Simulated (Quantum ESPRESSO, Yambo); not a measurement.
A series of runs on SnO2 (Cassiterite).

Symmetry: P4_2/mnm, No. 136, tetragonal system. Conventional cell: a = 4.738 Å, b = 4.738 Å, c = 3.187 Å, α = 90.00°, β = 90.00°, γ = 90.00°. Sn has 6 O at 2.05 to 2.06 Å nearest. Nearest to O lie 3 Sn at 2.05 to 2.06 Å. Farther neighbours and most contacts between anions are not listed.

```xyz
6
Lattice="4.7380 0.0000 0.0000 0.0000 4.7380 0.0000 0.0000 0.0000 3.1865" Properties=species:S:1:pos:R:3 pbc="T T T"
Sn    0.0000    0.0000    0.0000
Sn    2.3690    2.3690    1.5933
O     1.4550    1.4550    0.0000
O     0.9140    3.8240    1.5933
O     3.2830    3.2830    0.0000
O     3.8240    0.9140    1.5933
```

The cell and positions come from the Crystallography Open Database and are kept as given unless a step says otherwise.

G0W0 on PBE (4×4×4 mesh, Godby-Needs plasmon pole) with the bands raised and the other setting held. Program: Yambo 5.3.0.

```tsv
run	1000 / bands	G0W0 gap (eV)
247 bands, screening to 115.6 eV	4.049	2.659
186 bands, screening to 115.6 eV	5.376	2.666
133 bands, screening to 115.6 eV	7.519	2.696
88 bands, screening to 115.6 eV	11.36	2.780
46 bands, screening to 115.6 eV	21.74	3.322
```

Q: Fit the values against 1000 / bands by a straight line and predict the withheld run, 60 bands, screening to 115.6 eV (1000 / bands = 16.67). How good is the prediction?

Least squares: the means are x = 10.01 and y = 2.825 eV; Σ(x − x̄)(y − ȳ) = 7.814 and Σ(x − x̄)² = 202.6, so the slope is 0.03857.

G0W0: 2.439 +0.0386 x eV, with an r.m.s. residual of 0.058 eV. It predicts 3.082 eV; the run gave 3.018 eV, a miss of −0.064 eV, 10 % of the range of the series. The form holds roughly.

With all rows in place the slope between neighbours lies between +0.00508 and +0.05984, so the series is no line and its intercept is not to be trusted; the two rows nearest to it give 2.639 eV.

Bands and cutoff are coupled, so one setting never gives the basis limit.

Limits: not at the basis limit; no spin-orbit coupling; coarse k mesh.

Measured cost of this study's runs, whether or not they are used above (PBE, SnO2, 6 atoms, cutoff 84 Ry), on shared hosts:

| program | run | k-mesh | bands | hardware | wall time |
| --- | --- | --- | --- | --- | --- |
| Quantum ESPRESSO's pw.x | SCF | 4×4×6 | – | 8 MPI ranks of Arm Neoverse V2 | 20 s |
| Quantum ESPRESSO's pw.x | states at fixed density | 4×4×4 | 247 | 8 MPI ranks of Arm Neoverse V2 | 53 s |

Each time is that of one step. Some steps read the files of earlier runs, which need not all be listed here.

[Paths, hosts, dates, memory and timing lines, banners, echoed tables and standing remarks are left out of the program output.]

[Logs are printed without paths, hosts, clocks, repeated set-up lines and the standing remarks that a program may print on its own settings, such as how far it seeks lower states.]

[Runs of the session that timed out or met a known fault of the program may be left out.]

[Hosts, paths, dates, database ids (printed as entryN), source tags and the programs' standing remarks are cut or masked in the printed files.]

[This study's Quantum ESPRESSO runs used version 7.5.]
